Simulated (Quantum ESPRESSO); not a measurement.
# Simulated XPS, UPS and emission spectra of HgS, part 12 of 15

What would valence photoemission of HgS look like, and what sets its shape?

Quantum ESPRESSO 7.5; DFT, PBE, plane waves, ultrasoft GBRV pseudopotentials, scalar-relativistic (the session's first sound run).

So far. Step 6 (With spin–orbit coupling: self-consistent run): The run ends at a pressure of 3.59 GPa, with forces up to 0.23 eV/Å. Step 10 (With LDA: self-consistent run): At this level the gap is 1.30 eV on the k-mesh of the self-consistent run, which can miss the band edges.

### Step 13. With LDA: bands

Level of this step: DFT, LDA, plane waves, ultrasoft GBRV pseudopotentials, scalar-relativistic (Quantum ESPRESSO).

The bands are solved at chosen points on the fixed potential.

The input, bands.in:

```
&control
  calculation = 'bands'
  prefix = 'pes'
  outdir = './tmp'
  pseudo_dir = './pp'
  verbosity = 'high'
/
&system
  ibrav = 0
  nat = 6
  ntyp = 2
  ecutwfc = 40.0
  ecutrho = 200.0
  occupations = 'smearing'
  nbnd = 43
  smearing = 'fd'
  degauss = 0.00147
/
&electrons
  conv_thr = 3.6e-08
  mixing_beta = 0.5
  electron_maxstep = 120
  diago_full_acc = .true.
/
ATOMIC_SPECIES
Hg 200.5920 hg_lda_v1.uspp.F.UPF
S 32.0600 s_lda_v1.4.uspp.F.UPF
CELL_PARAMETERS angstrom
 4.145000000 0.000000000 0.000000000
 -2.072500000 3.589675299 0.000000000
 0.000000000 0.000000000 9.496000000
ATOMIC_POSITIONS crystal
Hg 0.280200000 0.280200000 0.000000000
Hg 0.000000000 0.719800000 0.333333333
Hg 0.719800000 0.000000000 0.666666667
S 0.511100000 0.511100000 0.500000000
S 0.000000000 0.488900000 0.833333333
S 0.488900000 0.000000000 0.166666667
K_POINTS crystal
93
 0.00000000 0.00000000 0.00000000 1
 0.05000000 0.00000000 0.00000000 1
 0.10000000 0.00000000 0.00000000 1
 0.15000000 0.00000000 0.00000000 1
 0.20000000 0.00000000 0.00000000 1
 0.25000000 0.00000000 0.00000000 1
 ! [... 85 more points ...]
 0.33333300 0.33333300 0.05000000 1
 0.33333300 0.33333300 0.00000000 1
```

The run is started by

```console
OMP_NUM_THREADS=1 mpirun -n 4 pw.x -nk 4 -in bands.in > bands.out
```

Output:

```text
[banner, memory and clock lines left out]
Program PWSCF v.7.5 starts

          URL

     Atomic positions and unit cell read from directory:
     ./tmp/pes.save/

     Message from routine setup:
     using ibrav=0 with symmetry is DISCOURAGED, use correct ibrav instead

     G-vector sticks info

     bravais-lattice index     =            0
     lattice parameter (alat)  =       7.8329  a.u.
     unit-cell volume          =     953.4919 (a.u.)^3
     number of atoms/cell      =            6
     number of atomic types    =            2
     number of electrons       =        54.00
     number of Kohn-Sham states=           43
     kinetic-energy cutoff     =      40.0000  Ry
     charge density cutoff     =     200.0000  Ry
     Exchange-correlation=  SLA  PZ   NOGX NOGC
                           (   1   1   0   0   0   0   0)

     celldm(1)=   7.832915  celldm(2)=   0.000000  celldm(3)=   0.000000
     celldm(4)=   0.000000  celldm(5)=   0.000000  celldm(6)=   0.000000

     crystal axes: (cart. coord. in units of alat)
               a(1) = (   1.000000   0.000000   0.000000 )
               a(2) = (  -0.500000   0.866025   0.000000 )
               a(3) = (   0.000000   0.000000   2.290953 )

     reciprocal axes: (cart. coord. in units 2 pi/alat)
               b(1) = (  1.000000  0.577350 -0.000000 )
               b(2) = (  0.000000  1.154701  0.000000 )
               b(3) = (  0.000000 -0.000000  0.436500 )

     PseudoPot. # 1 for Hg read from file:
     ./pp/hg_lda_v1.uspp.F.UPF
     Pseudo is Ultrasoft + core correction, Zval = 12.0
     Generated by new atomic code, or converted to UPF format
     Using radial grid of  985 points,  6 beta functions with:
                l(1) =   0
                l(2) =   0
                l(3) =   1
                l(4) =   1
                l(5) =   2
                l(6) =   2
     Q(r) pseudized with  8 coefficients,  rinner =    2.000   2.000   2.000
                                                       2.000   2.000

     PseudoPot. # 2 for S  read from file:
     ./pp/s_lda_v1.4.uspp.F.UPF
     Pseudo is Ultrasoft + core correction, Zval =  6.0
     Generated by new atomic code, or converted to UPF format
     Using radial grid of  907 points,  6 beta functions with:
                l(1) =   0
                l(2) =   0
                l(3) =   1
                l(4) =   1
                l(5) =   2
                l(6) =   2
     Q(r) pseudized with  8 coefficients,  rinner =    1.300   1.300   1.300
                                                       1.300   1.300

     atomic species   valence    mass     pseudopotential
     Hg               12.00   200.59200     Hg( 1.00)
     S                 6.00    32.06000     S ( 1.00)

      6 Sym. Ops. (no inversion) found ( 4 have fractional translation)

                                    s                        frac. trans.

      isym =  1     identity

 cryst.   s( 1) = (     1          0          0      )
                  (     0          1          0      )
                  (     0          0          1      )

 cart.    s( 1) = (  1.0000000 -0.0000000  0.0000000 )
                  (  0.0000000  1.0000000  0.0000000 )
                  (  0.0000000  0.0000000  1.0000000 )

      isym =  2     180 deg rotation - cart. axis [1,0,0]

 cryst.   s( 2) = (     1          0          0      )    f =( -0.0000000 )
                  (    -1         -1          0      )       (  0.0000000 )
                  (     0          0         -1      )       ( -0.3333333 )

 cart.    s( 2) = (  1.0000000  0.0000000  0.0000000 )    f =( -0.0000000 )
                  (  0.0000000 -1.0000000  0.0000000 )       (  0.0000000 )
                  (  0.0000000  0.0000000 -1.0000000 )       ( -0.7636510 )

      isym =  3     120 deg rotation - cryst. axis [0,0,1]

 cryst.   s( 3) = (     0          1          0      )    f =( -0.0000000 )
                  (    -1         -1          0      )       (  0.0000000 )
                  (     0          0          1      )       (  0.3333333 )

 cart.    s( 3) = ( -0.5000000 -0.8660254  0.0000000 )    f =( -0.0000000 )
                  (  0.8660254 -0.5000000  0.0000000 )       (  0.0000000 )
                  (  0.0000000  0.0000000  1.0000000 )       (  0.7636510 )

      isym =  4     120 deg rotation - cryst. axis [0,0,-1]

 cryst.   s( 4) = (    -1         -1          0      )    f =( -0.0000000 )
                  (     1          0          0      )       (  0.0000000 )
                  (     0          0          1      )       ( -0.3333333 )

 cart.    s( 4) = ( -0.5000000  0.8660254  0.0000000 )    f =( -0.0000000 )
                  ( -0.8660254 -0.5000000  0.0000000 )       (  0.0000000 )
                  (  0.0000000  0.0000000  1.0000000 )       ( -0.7636510 )

      isym =  5     180 deg rotation - cryst. axis [0,1,0]

 cryst.   s( 5) = (    -1         -1          0      )    f =( -0.0000000 )
                  (     0          1          0      )       (  0.0000000 )
                  (     0          0         -1      )       (  0.3333333 )

 cart.    s( 5) = ( -0.5000000 -0.8660254  0.0000000 )    f =( -0.0000000 )
                  ( -0.8660254  0.5000000  0.0000000 )       (  0.0000000 )
                  (  0.0000000  0.0000000 -1.0000000 )       (  0.7636510 )

      isym =  6     180 deg rotation - cryst. axis [1,1,0]

 cryst.   s( 6) = (     0          1          0      )
                  (     1          0          0      )
                  (     0          0         -1      )

 cart.    s( 6) = ( -0.5000000  0.8660254  0.0000000 )
                  (  0.8660254  0.5000000  0.0000000 )
                  (  0.0000000  0.0000000 -1.0000000 )

   Cartesian axes

     site n.     atom                  positions (alat units)
         1        Hg     tau(   1) = (   0.1401000   0.2426603   0.0000000  )
         2        Hg     tau(   2) = (  -0.3599000   0.6233651   0.7636510  )
         3        Hg     tau(   3) = (   0.7198000   0.0000000   1.5273020  )
         4        S      tau(   4) = (   0.2555500   0.4426256   1.1454765  )
         5        S      tau(   5) = (  -0.2444500   0.4233998   1.9091275  )
         6        S      tau(   6) = (   0.4889000   0.0000000   0.3818255  )

   Crystallographic axes

     site n.     atom                  positions (cryst. coord.)
         1        Hg     tau(   1) = (  0.2802000  0.2802000  0.0000000  )
         2        Hg     tau(   2) = ( -0.0000000  0.7198000  0.3333333  )
         3        Hg     tau(   3) = (  0.7198000  0.0000000  0.6666667  )
         4        S      tau(   4) = (  0.5111000  0.5111000  0.5000000  )
         5        S      tau(   5) = ( -0.0000000  0.4889000  0.8333333  )
[...]
k(   14) = (   0.4499999   0.3752775   0.0000000), wk =   0.0215054
        k(   15) = (   0.4333332   0.4041450   0.0000000), wk =   0.0215054
        k(   16) = (   0.4166665   0.4330124   0.0000000), wk =   0.0215054
[...]
cryst. coord.
[...]
k(   86) = (   0.3333330   0.3333330   0.3500000), wk =   0.0215054
        k(   87) = (   0.3333330   0.3333330   0.3000000), wk =   0.0215054
        k(   88) = (   0.3333330   0.3333330   0.2500000), wk =   0.0215054
        k(   89) = (   0.3333330   0.3333330   0.2000000), wk =   0.0215054
        k(   90) = (   0.3333330   0.3333330   0.1500000), wk =   0.0215054
        k(   91) = (   0.3333330   0.3333330   0.1000000), wk =   0.0215054
        k(   92) = (   0.3333330   0.3333330   0.0500000), wk =   0.0215054
        k(   93) = (   0.3333330   0.3333330   0.0000000), wk =   0.0215054

     Dense  grid:    45615 G-vectors     FFT dimensions: (  36,  36,  81)

     Smooth grid:    32641 G-vectors     FFT dimensions: (  32,  32,  75)

     Dynamical RAM for                 wfc:       2.67 MB

     Dynamical RAM for     wfc (w. buffer):       2.67 MB

     Dynamical RAM for           str. fact:       1.39 MB

     Dynamical RAM for           local pot:       0.00 MB

     Dynamical RAM for          nlocal pot:       6.71 MB

     Dynamical RAM for                qrad:       2.27 MB

     Dynamical RAM for          rho,v,vnew:       4.49 MB

     Dynamical RAM for           G-vectors:       2.86 MB

     Dynamical RAM for          h,s,v(r/c):       0.34 MB

     Dynamical RAM for          <psi|beta>:       0.07 MB

     Dynamical RAM for                 psi:       5.34 MB

     Dynamical RAM for                hpsi:       5.34 MB

     Dynamical RAM for                spsi:       5.34 MB

     Dynamical RAM for      wfcinit/wfcrot:       5.39 MB

     Dynamical RAM for           addusdens:      33.41 MB

     The potential is recalculated from file :
     ./tmp/pes.save/charge-density

     Starting wfcs are   39 randomized atomic wfcs +    4 random wfcs

     Band Structure Calculation
     Davidson diagonalization with overlap

     Computing kpt #:     1  of    24 on this pool

     Computing kpt #:     2  of    24 on this pool

     Computing kpt #:     3  of    24 on this pool

     Computing kpt #:     4  of    24 on this pool

     Computing kpt #:     5  of    24 on this pool

     Computing kpt #:     6  of    24 on this pool

     Computing kpt #:     7  of    24 on this pool

     Computing kpt #:     8  of    24 on this pool

     Computing kpt #:     9  of    24 on this pool

     Computing kpt #:    10  of    24 on this pool

     Computing kpt #:    11  of    24 on this pool

     Computing kpt #:    12  of    24 on this pool

     Computing kpt #:    13  of    24 on this pool

     Computing kpt #:    14  of    24 on this pool
     c_bands:  1 eigenvalues not converged

     Computing kpt #:    15  of    24 on this pool

     Computing kpt #:    16  of    24 on this pool

     Computing kpt #:    17  of    24 on this pool

     Computing kpt #:    18  of    24 on this pool

     Computing kpt #:    19  of    24 on this pool

     Computing kpt #:    20  of    24 on this pool

     Computing kpt #:    21  of    24 on this pool

     Computing kpt #:    22  of    24 on this pool

     Computing kpt #:    23  of    24 on this pool

     Computing kpt #:    24  of    24 on this pool

     ethr =  6.67E-11,  avg # of iterations = 75.1

     End of band structure calculation

          k = 0.0000 0.0000 0.0000 (  4075 PWs)   bands (ev):

    -6.4557  -5.4745  -5.4745  -0.4604  -0.4604   0.0094   0.0522   0.0522
     0.3792   0.4916   0.5824   0.5824   0.8700   0.8700   0.9749   0.9749
     1.0308   1.0472   2.6378   2.6378   4.9832   5.3829   5.4482   5.4482
     6.5664   6.8847   6.8847   8.2216  10.0799  10.0799  11.6284  11.6284
    12.3856  13.3497  13.3497  14.2837  15.3188  16.0916  16.0916  16.5907
    16.5907  16.9351  17.1736

          k = 0.0500 0.0289 0.0000 (  4059 PWs)   bands (ev):

    -6.4432  -5.4727  -5.4690  -0.4686  -0.4641   0.0115   0.0593   0.0773
     0.3814   0.4939   0.5841   0.5854   0.8678   0.8705   0.9663   0.9773
     1.0393   1.0481   2.6414   2.6520   4.9565   5.0073   5.4447   5.7388
     6.5345   6.8247   6.8587   8.2416  10.1630  10.1739  11.4972  11.5685
    12.4130  13.3082  13.3543  14.3103  15.2855  15.9253  16.0718  16.5207
    16.6591  17.0038  17.2707

          k = 0.1000 0.0577 0.0000 (  4057 PWs)   bands (ev):

    -6.4063  -5.4676  -5.4529  -0.4882  -0.4722   0.0223   0.0815   0.1356
     0.3859   0.5007   0.5904   0.5949   0.8614   0.8725   0.9487   0.9843
     1.0510   1.0575   2.6511   2.6922   4.5764   4.8843   5.4318   5.8837
     6.4224   6.6844   6.8104   8.3480  10.3552  10.3778  11.2284  11.4300
    12.4600  13.2576  13.3195  14.2266  15.2520  15.6957  16.0948  16.3652
    16.6867  17.1875  17.3425

          k = 0.1500 0.0866 0.0000 (  4059 PWs)   bands (ev):

    -6.3475  -5.4602  -5.4274  -0.5094  -0.4791   0.0363   0.1169   0.2086
[...]
16.5693  17.3086  17.4576

          k = 0.2000 0.1155 0.0000 (  4076 PWs)   bands (ev):

[...]
16.7417  17.3783  17.6442

          k = 0.2500 0.1443 0.0000 (  4068 PWs)   bands (ev):

[...]
17.0760  17.4521  17.8181

          k = 0.3000 0.1732 0.0000 (  4060 PWs)   bands (ev):

[...]
17.3442  17.5488  18.0681

          k = 0.3500 0.2021 0.0000 (  4068 PWs)   bands (ev):

[...]
17.5552  17.6925  18.3642

          k = 0.4000 0.2309 0.0000 (  4064 PWs)   bands (ev):

[...]
17.7654  17.8520  18.6521

          k = 0.4500 0.2598 0.0000 (  4066 PWs)   bands (ev):

[...]
17.9007  18.0228  18.9038

          k = 0.5000 0.2887 0.0000 (  4098 PWs)   bands (ev):

[...]
17.9467  18.0937  19.0855

          k = 0.4833 0.3175 0.0000 (  4084 PWs)   bands (ev):

[...]
17.9230  18.1266  19.0794

          k = 0.4667 0.3464 0.0000 (  4076 PWs)   bands (ev):

[...]
17.8596  18.2003  19.0464

          k = 0.4500 0.3753 0.0000 (  4070 PWs)   bands (ev):

[...]
17.7742  18.2585  18.9767

          k = 0.4333 0.4041 0.0000 (  4074 PWs)   bands (ev):

[...]
17.6876  18.2304  18.8874

          k = 0.4167 0.4330 0.0000 (  4102 PWs)   bands (ev):

[...]
17.6578  18.0995  18.7861

[...]
17.3168  18.1409  19.1072

          k = 0.2000 0.3464 0.2182 (  4074 PWs)   bands (ev):

[...]
17.1051  17.8918  18.6250

          k = 0.1667 0.2887 0.2182 (  4076 PWs)   bands (ev):

[...]
17.0093  17.7119  18.1535

          k = 0.1333 0.2309 0.2182 (  4074 PWs)   bands (ev):

[...]
16.9498  17.4908  17.7649

          k = 0.1000 0.1732 0.2182 (  4064 PWs)   bands (ev):

[...]
16.8651  17.2414  17.4221

          k = 0.0667 0.1155 0.2182 (  4068 PWs)   bands (ev):

[...]
16.4502  17.0514  17.3586

          k = 0.0333 0.0577 0.2182 (  4044 PWs)   bands (ev):

[...]
1.0568   1.0578   2.5426   3.5041   3.5579   5.4021   5.5075   5.6190
     6.7109   6.7401   6.9105   9.1597   9.1765   9.8634  11.4399  12.5355
    12.6517  13.2415  13.3890  14.1479  15.2749  15.3897  15.7578  15.8978
    15.9644  16.9660  17.2090

          k = 0.0000 0.0000 0.2182 (  4020 PWs)   bands (ev):

    -6.1767  -6.1767  -4.9852  -1.0766  -0.1012  -0.1012   0.1857   0.3619
     0.3619   0.3852   0.5659   0.5659   0.8902   0.9113   0.9393   0.9393
     1.0568   1.0568   2.5376   3.5569   3.5569   5.4754   5.5668   5.5668
     6.8077   6.8814   6.8814   9.1120   9.1120   9.6785  11.5829  12.6255
    12.6255  13.3700  13.3700  14.3006  15.3262  15.3262  15.7473  15.8015
    15.8015  16.9547  17.1093

          k = 0.5000 0.2887 0.2182 (  4084 PWs)   bands (ev):

[... further rows ...]
```

Run time: 80 s. Hardware: 4 MPI ranks of Arm Neoverse V2, shared host.

Numbers from this step:

```
gap on the path              : 1.300 eV
least direct gap on the path : 1.337 eV
valence top on path          : 2.00e-4 eV
```

The electronic bands at the labelled points (eV, zero at the valence-band maximum; v1 is the highest filled band, c1 the lowest empty one):

| point | v4 | v3 | v2 | v1 | c1 | c2 | c3 | c4 |
| --- | --- | --- | --- | --- | --- | --- | --- | --- |
| Γ | -1.47 | -0.35 | -0.04 | -0.04 | 1.30 | 3.16 | 3.16 | 4.71 |
| halfway | -1.59 | -1.17 | -0.56 | -0.28 | 2.23 | 2.98 | 3.62 | 3.73 |
| M | -2.09 | -1.14 | -0.77 | -0.69 | 1.58 | 2.83 | 2.86 | 3.21 |
| halfway | -1.86 | -1.27 | -0.99 | -0.99 | 1.86 | 2.67 | 3.36 | 4.10 |
| K | -2.71 | -1.38 | -0.86 | -0.86 | 2.25 | 2.60 | 2.60 | 5.40 |
| halfway | -1.58 | -1.23 | -1.12 | -0.28 | 2.64 | 2.82 | 3.45 | 4.32 |
| Γ | -1.47 | -0.35 | -0.04 | -0.04 | 1.30 | 3.16 | 3.16 | 4.71 |
| halfway | -1.34 | -0.21 | -0.09 | 0.00 | 1.55 | 2.88 | 2.92 | 4.63 |
| A | -1.35 | -0.11 | -0.04 | -0.04 | 2.19 | 2.19 | 2.76 | 4.66 |
| halfway | -1.56 | -0.94 | -0.71 | -0.32 | 2.35 | 2.77 | 3.40 | 3.93 |
| L | -1.90 | -1.81 | -0.78 | -0.73 | 1.89 | 2.58 | 2.93 | 3.88 |
| halfway | -2.24 | -2.00 | -1.15 | -0.56 | 2.29 | 2.60 | 3.52 | 3.82 |
| H | -2.09 | -2.03 | -2.03 | -0.65 | 2.60 | 3.25 | 3.25 | 4.72 |
| halfway | -1.55 | -1.02 | -0.84 | -0.54 | 2.48 | 2.69 | 3.50 | 4.46 |
| A | -1.35 | -0.11 | -0.04 | -0.04 | 2.19 | 2.19 | 2.76 | 4.66 |
| jump to L | -1.90 | -1.81 | -0.78 | -0.73 | 1.89 | 2.58 | 2.93 | 3.88 |
| halfway | -1.97 | -1.54 | -0.87 | -0.63 | 1.98 | 2.22 | 3.14 | 3.52 |
| M | -2.09 | -1.14 | -0.77 | -0.69 | 1.58 | 2.83 | 2.86 | 3.21 |
| jump to H | -2.09 | -2.03 | -2.03 | -0.65 | 2.60 | 3.25 | 3.25 | 4.72 |
| halfway | -2.32 | -1.66 | -1.51 | -0.60 | 2.47 | 2.62 | 3.11 | 5.00 |
| K | -2.71 | -1.38 | -0.86 | -0.86 | 2.25 | 2.60 | 2.60 | 5.40 |

The two runs compared:

| quantity | this run | base run | difference |
| --- | --- | --- | --- |
| gap on the path (eV) | 1.3003 | 1.4248 | -0.125 |
| least direct gap on the path (eV) | 1.3366 | 1.4613 | -0.125 |

One result that differs is the gap on the path, 1.30 eV against 1.42 eV.

At this level the gap is 1.30 eV on the path.

### Step 14. Another try: self-consistent run

In this try the input is made faulty on purpose, to show what that does.

This step: DFT, PBE, plane waves, ultrasoft GBRV pseudopotentials, scalar-relativistic; changed: ecut_rho = 40 (Quantum ESPRESSO 7.5).

The input, scf.in:

```
&control
  calculation = 'scf'
  prefix = 'pes'
  outdir = './tmp'
  pseudo_dir = './pp'
  tprnfor = .true.
  tstress = .true.
/
&system
  ibrav = 0
  nat = 6
  ntyp = 2
  ecutwfc = 40.0
  ecutrho = 200.0
  occupations = 'smearing'
  nbnd = 43
  smearing = 'fd'
  degauss = 0.00147
  ecut_rho = 40
/
&electrons
  conv_thr = 3.6e-08
  mixing_beta = 0.5
  electron_maxstep = 50
/
ATOMIC_SPECIES
Hg 200.5920 hg_pbe_v1.uspp.F.UPF
S 32.0600 s_pbe_v1.4.uspp.F.UPF
CELL_PARAMETERS angstrom
 4.145000000 0.000000000 0.000000000
 -2.072500000 3.589675299 0.000000000
 0.000000000 0.000000000 9.496000000
ATOMIC_POSITIONS crystal
Hg 0.280200000 0.280200000 0.000000000
Hg 0.000000000 0.719800000 0.333333333
Hg 0.719800000 0.000000000 0.666666667
S 0.511100000 0.511100000 0.500000000
S 0.000000000 0.488900000 0.833333333
S 0.488900000 0.000000000 0.166666667
K_POINTS automatic
6 6 4 0 0 0
```

The run is started by

```console
OMP_NUM_THREADS=1 mpirun -n 4 pw.x -nk 4 -in scf.in > scf.out
```

Output:

```text
[banner, memory and clock lines left out]
Program PWSCF v.7.5 starts

          URL

 %%%%%%%%%%%%%%%%%%%%%%%%%%%%%%%%%%%%%%%%%%%%%%%%%%%%%%%%%%%%%%%%%%%%%%%%%%%%%%
     Error in routine  read_namelists (1):
      bad line in namelist &system: "  ecut_rho = 40" (error could be in the previous line)
 %%%%%%%%%%%%%%%%%%%%%%%%%%%%%%%%%%%%%%%%%%%%%%%%%%%%%%%%%%%%%%%%%%%%%%%%%%%%%%

     stopping ...
MPI_ABORT was invoked on rank 3 in communicator MPI_COMM_WORLD
  Errorcode: 1

NOTE: invoking MPI_ABORT causes Open MPI to kill all MPI processes.
You may or may not see output from other processes, depending on
exactly when Open MPI kills them.

"abort". This may have caused other processes in the application to be
terminated by signals sent by prterun (as reported here).
```

Run time: 0.49 s. Hardware: 4 MPI ranks.

The program refused the input before any cycle.

The program's message: “Error in routine  read_namelists (1): bad line in namelist &system: "  ecut_rho = 40" (error could be in the previous line)”

A key was misspelt on purpose.

(Part 12 of 15 ends here.)

[Logs are printed without paths, hosts, clocks, repeated set-up lines and the standing remarks that a program may print on its own settings, such as how far it seeks lower states.]

[Hosts, paths, dates, database ids (printed as entryN), source tags and the programs' standing remarks are cut or masked in the printed files.]

[Maps of the electrostatic potential energy from the unnamed code leave out the sawtooth potential of an applied field or a dipole correction, so their vacuum need not be flat; work functions include it.]

[Peak lists hold at most the 14 tallest peaks of each spectrum; further lines can be left out.]
